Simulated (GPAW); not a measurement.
# Pb2SO (model structure): what the settings do to the optical spectrum

How far do the settings move the optical read-outs of Pb2SO (model structure)? The cell was made here by substitution or stacking, whether or not such a phase is known. It was built so: 1 of the 2 S atoms of the cell replaced by O in the Cmcm structure of PbS. The cell given below was relaxed beforehand with the unnamed code.

Main program and level: GPAW 26.7.0; DFT, LDA, plane-wave PAW (GPAW data sets), scalar-relativistic, RPA, optical limit.

## 1. Starting point

It takes space group Amm2 (No. 38, orthorhombic). Conventional cell: a = 3.966 Å, b = 3.861 Å, c = 10.977 Å, α = 90.00°, β = 90.00°, γ = 90.00°. Nearest to Pb lie 1 O at 2.20 Å and 4 S at 2.77 Å. Nearest to Pb lie 1 S at 2.67 Å. Nearest to S lie 5 Pb at 2.67 to 2.77 Å. Nearest to O lie 1 Pb at 2.20 Å. 1 of the 2 S atoms of the cell replaced by O in the Cmcm structure of PbS. Farther neighbours and most contacts between anions are not listed.

## 2. Ground state

First the ground state: is it a metal or has it a gap?

This step: DFT, LDA, plane-wave PAW (GPAW data sets), scalar-relativistic, ground state (GPAW 26.7.0).

Input file gs.py:

```python
from ase import Atoms
from ase.dft.bandgap import bandgap
from gpaw import GPAW, PW, FermiDirac

atoms = Atoms(['Pb', 'Pb', 'S', 'O'],
              cell=[[1.93063272, -5.48843337, 0.00000000],
                    [1.93063272, 5.48843337, 0.00000000],
                    [0.00000000, 0.00000000, 3.96581249]],
              scaled_positions=[[0.14113275, 0.85886725, 0.25000000],
                                [0.88032124, 0.11967876, 0.75000000],
                                [0.63699059, 0.36300941, 0.75000000],
                                [0.34155542, 0.65844458, 0.25000000]],
              pbc=[True, True, True])
atoms.calc = GPAW(mode=PW(450), xc='LDA', kpts={'size': (6, 6, 6), 'gamma': True},
                  occupations=FermiDirac(0.05), maxiter=150, txt='gs.txt')
print('energy (eV)', atoms.get_potential_energy())
print('Fermi level (eV)', atoms.calc.get_fermi_level())
print('valence electrons', atoms.calc.get_number_of_electrons())
print('gap (eV)', bandgap(atoms.calc, output=None)[0])
print('direct gap (eV)', bandgap(atoms.calc, direct=True, output=None)[0])
atoms.calc.write('gs.gpw')
```

Launch:

```sh
OMP_NUM_THREADS=1 python gs.py
```

Numbers of over 12 decimals in the logs are rounded to 6 here.

Log:

```text
__  _  _
 | _ |_)|_||  |
 |__||  | ||/\| - 26.7.0

Versions:
  Python: 3.12.14
  ASE:    3.29.0
  Numpy:  2.5.5
  Scipy:  1.18.1
  Libxc:  7.0.0

Input parameters:
  mode=PW(ecut=450.000000),
  kpts=MonkhorstPack(size=(6, 6, 6), gamma=True),
  maxiter=150,
  occupations=Occupations(name='fermi-dirac', width=0.05, fixmagmom=False),
  xc=XC(name='LDA')

Diagonalizing LCAO Hamiltonian
Converting LCAO to pw mode

[...]
| band index |      eig [eV] | occ [0-2] |
|          0 |       -11.001 |     2.000 |
|        ... |               |           |
|         12 |        -0.968 |     2.000 |
|         13 |         0.641 |     2.000 |
[...]
|         24 |        13.602 |     0.000 |
|         25 |        13.744 |     0.000 |

No gap
No difference between direct/indirect transitions

--- standard output ---
energy (eV) -21.062392
Fermi level (eV) 6.952436
valence electrons 40.0
gap (eV) 0.0
direct gap (eV) 0.0
[key lines of the parts left out:]
Converged in 10 steps
Free energy:     -21.063352
dipole moment: (0.000007, -4.673860, 1.286129)  # |e|*Ang
```

Run time: 75 s. Hardware: 1 thread of Arm Neoverse V1, shared host; peak memory 0.23 GiB.

Read-outs, printed or worked out from the files:

* energy: -21.06 eV
* Fermi energy: 6.952 eV
* electrons: 40

There are states at the Fermi level within the smearing, so the occupations stay smeared and the carriers get a Drude term.

## 3. Bands for the response

The response needs many more empty bands than the density does.

This step: DFT, LDA, plane-wave PAW (GPAW data sets), scalar-relativistic, bands at fixed density (GPAW 26.7.0).

Input file nscf.py:

```python
from ase.dft.bandgap import bandgap
from gpaw import GPAW, FermiDirac

calc = GPAW('gs.gpw').fixed_density(kpts={'size': (10, 10, 8), 'gamma': True}, nbands=42, convergence={'bands': 36},
                                    occupations=FermiDirac(0.05), txt='nscf.txt')
print('gap (eV)', bandgap(calc, output=None)[0])
print('direct gap (eV)', bandgap(calc, direct=True, output=None)[0])
calc.write('full.gpw', mode='all')
```

Launch:

```sh
OMP_NUM_THREADS=1 python nscf.py
```

Log:

```text
Diagonalizing LCAO Hamiltonian
Converting LCAO to pw mode
convergence criteria:
- Maximum integral of absolute [eigenst]ate change: 4e-08 eV^2 / valence electron
maximum number of iterations: 150

SCF iterations
|iter     |      energy | eigst |  dens |
|iter:   1||             | +2.81 |       |
|iter:   2||             | +1.58 |       |
|iter:   3||             | +0.89 |       |
[...]
|iter:  16||             | -6.61 |       |
|iter:  17||             | -7.13 |       |
|iter:  18||             | -7.58c|       |
SCF steps: 18
  __  _  _
 | _ |_)|_||  |
 |__||  | ||/\| - 26.7.0

Versions:
  Python: 3.12.14
  ASE:    3.29.0
  Numpy:  2.5.5
  Scipy:  1.18.1
  Libxc:  7.0.0

Input parameters:
  mode=PW(ecut=450.000000),
  convergence={'bands': 36},
  gpts=array([30, 30, 20]),
  kpts=MonkhorstPack(size=(10, 10, 8), gamma=True),
  maxiter=150,
  nbands=42,
  occupations=Occupations(name='fermi-dirac', width=0.05, fixmagmom=False),
  parallel={},
  xc=XC(name='LDA')

--- standard output ---
gap (eV) 0.0
direct gap (eV) 0.0
```

Elapsed: 11 min, on 1 thread; peak memory 0.57 GiB.

## 4. Dielectric function, RPA

Transitions between filled and empty bands, summed over the zone, give the optical response, so mesh, band count and broadening shape it.

The induced potential is part of this response.

This step: DFT, LDA, plane-wave PAW (GPAW data sets), scalar-relativistic, RPA, optical limit (GPAW 26.7.0).

Input file df.py:

```python
from gpaw.response.df import DielectricFunction

df = DielectricFunction('full.gpw', frequencies={'type': 'nonlinear', 'domega0': 0.03, 'omega2': 8},
                        ecut=50,
                        eta=0.2,
                        nbands=36,
                        rate=0.1,
                        txt='df.txt')
for direction in ['x', 'y', 'z']:
    df.get_dielectric_function(xc='RPA', direction=direction, filename=f'df_{direction}.csv')
```

Launch:

```sh
OMP_NUM_THREADS=1 python df.py
```

Log:

```text
Using integrator: PointIntegrator
NonLinearFrequencyDescriptor(from 0.000 to 34.099 eV, 412 points)
Nonperiodic BCs:  [False False False]
Using integrator: PointIntegrator
NonLinearFrequencyDescriptor(from 0.000 to 34.099 eV, 412 points)
Nonperiodic BCs:  [False False False]
Using integrator: PointIntegrator

Calculating chi0 body with:
    Ground state adapter containing:
    Number of spins: 1
    Number of kpoints: 800
    Number of irreducible kpoints: 227
    Number of completely occupied states: 19
    Number of partially occupied states: 21

[...]
Integral kind: spectral function wings

Calculating drude chi0 with:
    Number of frequency points:412
    Plasma frequency decay rate: 0.1 eV

    Ground state adapter containing:
    Number of spins: 1
    Number of kpoints: 800
    Number of irreducible kpoints: 227
    Number of completely occupied states: 19
    Number of partially occupied states: 21

Symmetries of q_c:
    Direct symmetries (Uq -> q): 2
    Indirect symmetries (TUq -> q): 2
In total 4 allowed symmetries.

227 groups of equivalent kpoints. 71.625% reduction.

Integral kind: intraband
Plasma frequency:
[[0.93+0.j 0.  +0.j 0.  -0.j]
 [0.  +0.j 0.88+0.j 0.  -0.j]
 [0.  -0.j 0.  -0.j 0.55+0.j]]
```

Wall time 71 s (1 thread); peak memory 0.38 GiB.

Sum at mesh points, not converged in k. Table of Im ε by photon energy; read off at these points:

| photon energy (eV) | E ∥ x | E ∥ y | E ∥ z |
| --- | --- | --- | --- |
| 0.500 | 6.18 | 2.98 | 2.96 |
| 0.750 | 7.73 | 4.23 | 7.51 |
| 1.000 | 8.68 | 4.51 | 11.6 |
| 1.250 | 11.4 | 4.37 | 11.7 |
| 1.348 | 11.9 | 4.38 | 10.2 |
| 1.500 | 11.5 | 4.70 | 9.79 |
| 1.750 | 10.3 | 5.61 | 10.5 |
| 2.000 | 9.36 | 5.71 | 11.7 |
| 2.250 | 12.0 | 6.32 | 15.2 |
| 2.500 | 17.0 | 9.21 | 21.1 |
| 2.663 | 18.2 | 11.3 | 25.8 |
| 2.702 | 18.1 | 11.9 | 26.2 |
| 2.750 | 17.8 | 12.7 | 25.8 |
| 2.938 | 16.7 | 14.8 | 21.1 |
| 3.000 | 16.4 | 14.6 | 19.4 |
| 3.250 | 13.8 | 12.0 | 13.5 |
| 3.500 | 14.0 | 11.4 | 12.0 |
| 3.750 | 13.6 | 12.5 | 11.7 |
| 4.000 | 12.3 | 11.7 | 11.4 |
| 4.250 | 10.6 | 10.7 | 8.70 |
| 4.500 | 9.05 | 9.89 | 7.18 |
| 4.750 | 8.13 | 9.63 | 7.14 |
| 5.000 | 7.58 | 8.56 | 7.36 |
| 5.250 | 7.14 | 7.86 | 7.26 |
| 5.500 | 6.32 | 7.12 | 6.22 |
| 5.750 | 5.65 | 6.11 | 5.48 |
| 6.000 | 5.23 | 5.22 | 5.02 |
| 6.250 | 4.60 | 4.50 | 4.52 |
| 6.500 | 3.82 | 3.83 | 3.70 |
| 6.750 | 3.30 | 3.59 | 3.17 |
| 7.000 | 2.81 | 3.43 | 2.99 |
| 7.250 | 2.65 | 3.25 | 2.90 |
| 7.500 | 2.51 | 3.14 | 2.82 |
| 7.750 | 2.33 | 3.07 | 2.64 |
| 8.000 | 2.50 | 3.04 | 2.55 |
| 8.250 | 2.37 | 2.84 | 2.48 |
| 8.500 | 2.11 | 2.53 | 2.30 |
| 8.750 | 2.15 | 2.20 | 2.03 |
| 9.000 | 2.19 | 2.12 | 1.98 |
| 9.250 | 2.10 | 2.14 | 1.91 |
| 9.500 | 1.92 | 2.16 | 1.87 |
| 9.750 | 1.90 | 2.13 | 1.82 |
| 10.000 | 2.02 | 2.24 | 1.79 |
| 10.250 | 2.15 | 2.37 | 1.93 |
| 10.500 | 2.11 | 2.52 | 1.94 |
| 10.750 | 1.77 | 2.41 | 1.65 |
| 11.000 | 1.65 | 2.26 | 1.59 |
| 11.250 | 1.65 | 2.04 | 1.60 |
| 11.500 | 1.49 | 1.81 | 1.54 |
| 11.750 | 1.39 | 1.70 | 1.41 |
| 12.000 | 1.29 | 1.60 | 1.26 |
| 12.250 | 1.28 | 1.55 | 1.14 |
| 12.500 | 1.26 | 1.44 | 1.09 |
| 12.750 | 1.24 | 1.33 | 1.12 |

The most distinct maxima of the Im ε (E ∥ x) lie at 1.35 and 2.66 eV, the highest at 2.66 eV.

## 5. Carrier damping, 0.4 eV

The Drude term's damping is changed.

Edit df.py of step 4 so:

```diff
@@ -6,5 +6,5 @@
                         nbands=36,
-                        rate=0.1,
+                        rate=0.4,
                         txt='df.txt')
-for direction in ['x', 'y', 'z']:
+for direction in ['x']:
     df.get_dielectric_function(xc='RPA', direction=direction, filename=f'df_{direction}.csv')
```

Launch:

```sh
OMP_NUM_THREADS=1 python df.py
```

Log:

```text
Using integrator: PointIntegrator
NonLinearFrequencyDescriptor(from 0.000 to 34.099 eV, 412 points)
Nonperiodic BCs:  [False False False]
Using integrator: PointIntegrator
NonLinearFrequencyDescriptor(from 0.000 to 34.099 eV, 412 points)
Nonperiodic BCs:  [False False False]
Using integrator: PointIntegrator

Calculating chi0 body with:
    Ground state adapter containing:
    Number of spins: 1
    Number of kpoints: 800
    Number of irreducible kpoints: 227
    Number of completely occupied states: 19
    Number of partially occupied states: 21

[...]
Integral kind: spectral function wings

Calculating drude chi0 with:
    Number of frequency points:412
    Plasma frequency decay rate: 0.4 eV

    Ground state adapter containing:
    Number of spins: 1
    Number of kpoints: 800
    Number of irreducible kpoints: 227
    Number of completely occupied states: 19
    Number of partially occupied states: 21

Symmetries of q_c:
    Direct symmetries (Uq -> q): 2
    Indirect symmetries (TUq -> q): 2
In total 4 allowed symmetries.

227 groups of equivalent kpoints. 71.625% reduction.

Integral kind: intraband
Plasma frequency:
[[0.93+0.j 0.  +0.j 0.  -0.j]
 [0.  +0.j 0.88+0.j 0.  -0.j]
 [0.  -0.j 0.  -0.j 0.55+0.j]]
```

The job ended after 72 s (1 thread; peak memory 0.38 GiB).

The runs together. Im ε against photon energy; read off at these points:

| photon energy (eV) | base run | carrier damping, 0.4 eV |
| --- | --- | --- |
| 0.500 | 6.18 | - |
| 0.750 | 7.73 | - |
| 1.000 | 8.68 | - |
| 1.250 | 11.4 | 11.6 |
| 1.348 | 11.9 | 12.0 |
| 1.500 | 11.5 | 11.6 |
| 1.750 | 10.3 | 10.4 |
| 2.000 | 9.36 | 9.42 |
| 2.250 | 12.0 | 12.1 |
| 2.500 | 17.0 | 17.1 |
| 2.663 | 18.2 | 18.2 |
| 2.750 | 17.8 | 17.8 |
| 3.000 | 16.4 | 16.4 |
| 3.250 | 13.8 | 13.8 |
| 3.500 | 14.0 | 14.0 |
| 3.750 | 13.6 | 13.6 |
| 4.000 | 12.3 | 12.3 |
| 4.250 | 10.6 | 10.7 |
| 4.500 | 9.05 | 9.05 |
| 4.750 | 8.13 | 8.14 |
| 5.000 | 7.58 | 7.58 |
| 5.250 | 7.14 | 7.14 |
| 5.500 | 6.32 | 6.33 |
| 5.750 | 5.65 | 5.65 |
| 6.000 | 5.23 | 5.23 |
| 6.250 | 4.60 | 4.61 |
| 6.500 | 3.82 | 3.82 |
| 6.750 | 3.30 | 3.30 |
| 7.000 | 2.81 | 2.81 |
| 7.250 | 2.65 | 2.65 |
| 7.500 | 2.51 | 2.52 |
| 7.750 | 2.33 | 2.33 |
| 8.000 | 2.50 | 2.50 |
| 8.250 | 2.37 | 2.37 |
| 8.500 | 2.11 | 2.11 |
| 8.750 | 2.15 | 2.15 |
| 9.000 | 2.19 | 2.19 |
| 9.250 | 2.10 | 2.10 |
| 9.500 | 1.92 | 1.93 |
| 9.750 | 1.90 | 1.90 |
| 10.000 | 2.02 | 2.02 |
| 10.250 | 2.15 | 2.15 |
| 10.500 | 2.11 | 2.11 |
| 10.750 | 1.77 | 1.78 |
| 11.000 | 1.65 | 1.65 |
| 11.250 | 1.65 | 1.65 |
| 11.500 | 1.49 | 1.49 |
| 11.750 | 1.39 | 1.39 |
| 12.000 | 1.29 | 1.29 |
| 12.250 | 1.28 | 1.28 |
| 12.500 | 1.26 | 1.26 |
| 12.750 | 1.24 | 1.24 |

The most distinct maxima of the Im ε (base run) lie at 1.35 and 2.66 eV, the highest at 2.66 eV.

## 6. A changed input

In this try the input is made faulty on purpose, to show what that does.

Edit df.py of step 5 so:

```diff
@@ -6,3 +6,4 @@
                         nbands=36,
-                        rate=0.4,
+                        rate=0.1,
+                        intraband=False,
                         txt='df.txt')
```

Launch:

```sh
OMP_NUM_THREADS=1 python df.py
```

Log:

```text
Using integrator: PointIntegrator
NonLinearFrequencyDescriptor(from 0.000 to 34.099 eV, 412 points)
Nonperiodic BCs:  [False False False]
Using integrator: PointIntegrator
NonLinearFrequencyDescriptor(from 0.000 to 34.099 eV, 412 points)
Nonperiodic BCs:  [False False False]

Calculating chi0 body with:
    Ground state adapter containing:
    Number of spins: 1
    Number of kpoints: 800
    Number of irreducible kpoints: 227
    Number of completely occupied states: 19
    Number of partially occupied states: 21

    Linear response parametrization:
    q_c: [0.0, 0.0, 0.0]
    Number of frequency points: 412
    Planewave cutoff: 50.0
    Number of bands: 36
    Number of planewaves: 69
    Broadening (eta): 0.2

Integrating chi0 body.

Symmetries of q_c:
    Direct symmetries (Uq -> q): 2
    Indirect symmetries (TUq -> q): 2
In total 4 allowed symmetries.

227 groups of equivalent kpoints. 71.625% reduction.

Integral kind: spectral function

Calculating chi0 optical extensions with:
    Ground state adapter containing:
    Number of spins: 1
    Number of kpoints: 800
    Number of irreducible kpoints: 227
    Number of completely occupied states: 19
    Number of partially occupied states: 21

    Linear response parametrization:
    Number of frequency points: 412
    Planewave cutoff: 50.0
    Number of bands: 36
    Number of planewaves: 69
    Broadening (eta): 0.2
Integrating chi0 head and wings.

Symmetries of q_c:
    Direct symmetries (Uq -> q): 2
    Indirect symmetries (TUq -> q): 2
In total 4 allowed symmetries.

227 groups of equivalent kpoints. 71.625% reduction.

Integral kind: spectral function wings
```

Elapsed: 70 s, on 1 thread; peak memory 0.38 GiB.

The run finished. A setting was moved off its sound value on purpose, so it serves as a test and not as the result.

The fault put into the input: the carriers' term left out of a metal.

The cure is to go back to the base run's input.

The runs together. The Im ε by photon energy; read off at these points:

| photon energy (eV) | sound run | this run |
| --- | --- | --- |
| 0.500 | 6.18 | 4.90 |
| 0.750 | 7.73 | 7.34 |
| 1.000 | 8.68 | 8.51 |
| 1.250 | 11.4 | 11.3 |
| 1.348 | 11.9 | 11.8 |
| 1.500 | 11.5 | 11.5 |
| 1.750 | 10.3 | 10.3 |
| 2.000 | 9.36 | 9.34 |
| 2.250 | 12.0 | 12.0 |
| 2.500 | 17.0 | 17.0 |
| 2.663 | 18.2 | 18.2 |
| 2.750 | 17.8 | 17.8 |
| 3.000 | 16.4 | 16.4 |
| 3.250 | 13.8 | 13.8 |
| 3.500 | 14.0 | 14.0 |
| 3.750 | 13.6 | 13.6 |
| 4.000 | 12.3 | 12.3 |
| 4.250 | 10.6 | 10.6 |
| 4.500 | 9.05 | 9.04 |
| 4.750 | 8.13 | 8.13 |
| 5.000 | 7.58 | 7.58 |
| 5.250 | 7.14 | 7.14 |
| 5.500 | 6.32 | 6.32 |
| 5.750 | 5.65 | 5.65 |
| 6.000 | 5.23 | 5.23 |
| 6.250 | 4.60 | 4.60 |
| 6.500 | 3.82 | 3.82 |
| 6.750 | 3.30 | 3.30 |
| 7.000 | 2.81 | 2.81 |
| 7.250 | 2.65 | 2.64 |
| 7.500 | 2.51 | 2.51 |
| 7.750 | 2.33 | 2.33 |
| 8.000 | 2.50 | 2.50 |
| 8.250 | 2.37 | 2.37 |
| 8.500 | 2.11 | 2.11 |
| 8.750 | 2.15 | 2.15 |
| 9.000 | 2.19 | 2.19 |
| 9.250 | 2.10 | 2.10 |
| 9.500 | 1.92 | 1.92 |
| 9.750 | 1.90 | 1.90 |
| 10.000 | 2.02 | 2.02 |
| 10.250 | 2.15 | 2.15 |
| 10.500 | 2.11 | 2.11 |
| 10.750 | 1.77 | 1.77 |
| 11.000 | 1.65 | 1.65 |
| 11.250 | 1.65 | 1.65 |
| 11.500 | 1.49 | 1.49 |
| 11.750 | 1.39 | 1.39 |
| 12.000 | 1.29 | 1.29 |
| 12.250 | 1.28 | 1.28 |
| 12.500 | 1.26 | 1.26 |
| 12.750 | 1.24 | 1.24 |

## 7. Broadening, 0.5 eV

The broadening is typed; it stands in for lifetimes and for the finite mesh, and it sets peak heights.

Edit df.py of step 6 so:

```diff
@@ -4,6 +4,5 @@
                         ecut=50,
-                        eta=0.2,
+                        eta=0.5,
                         nbands=36,
                         rate=0.1,
-                        intraband=False,
                         txt='df.txt')
```

Launch:

```sh
OMP_NUM_THREADS=1 python df.py
```

Log:

```text
Using integrator: PointIntegrator
NonLinearFrequencyDescriptor(from 0.000 to 34.099 eV, 412 points)
Nonperiodic BCs:  [False False False]
Using integrator: PointIntegrator
NonLinearFrequencyDescriptor(from 0.000 to 34.099 eV, 412 points)
Nonperiodic BCs:  [False False False]
Using integrator: PointIntegrator

Calculating chi0 body with:
    Ground state adapter containing:
    Number of spins: 1
    Number of kpoints: 800
    Number of irreducible kpoints: 227
    Number of completely occupied states: 19
    Number of partially occupied states: 21

[...]
Integral kind: spectral function wings

Calculating drude chi0 with:
    Number of frequency points:412
    Plasma frequency decay rate: 0.1 eV

    Ground state adapter containing:
    Number of spins: 1
    Number of kpoints: 800
    Number of irreducible kpoints: 227
    Number of completely occupied states: 19
    Number of partially occupied states: 21

Symmetries of q_c:
    Direct symmetries (Uq -> q): 2
    Indirect symmetries (TUq -> q): 2
In total 4 allowed symmetries.

227 groups of equivalent kpoints. 71.625% reduction.

Integral kind: intraband
Plasma frequency:
[[0.93+0.j 0.  +0.j 0.  -0.j]
 [0.  +0.j 0.88+0.j 0.  -0.j]
 [0.  -0.j 0.  -0.j 0.55+0.j]]
```

It took 72 s on 1 thread; peak memory 0.38 GiB.

(Continued in part 2 of 2.)

[Machine, clock and banner lines and Python warnings are left out of the logs.]

[Logs are printed without paths, hosts, clocks, repeated set-up lines and the standing remarks that a program may print on its own settings, such as how far it seeks lower states.]

[Hosts, paths, dates, database ids (printed as entryN), source tags and the programs' standing remarks are cut or masked in the printed files.]
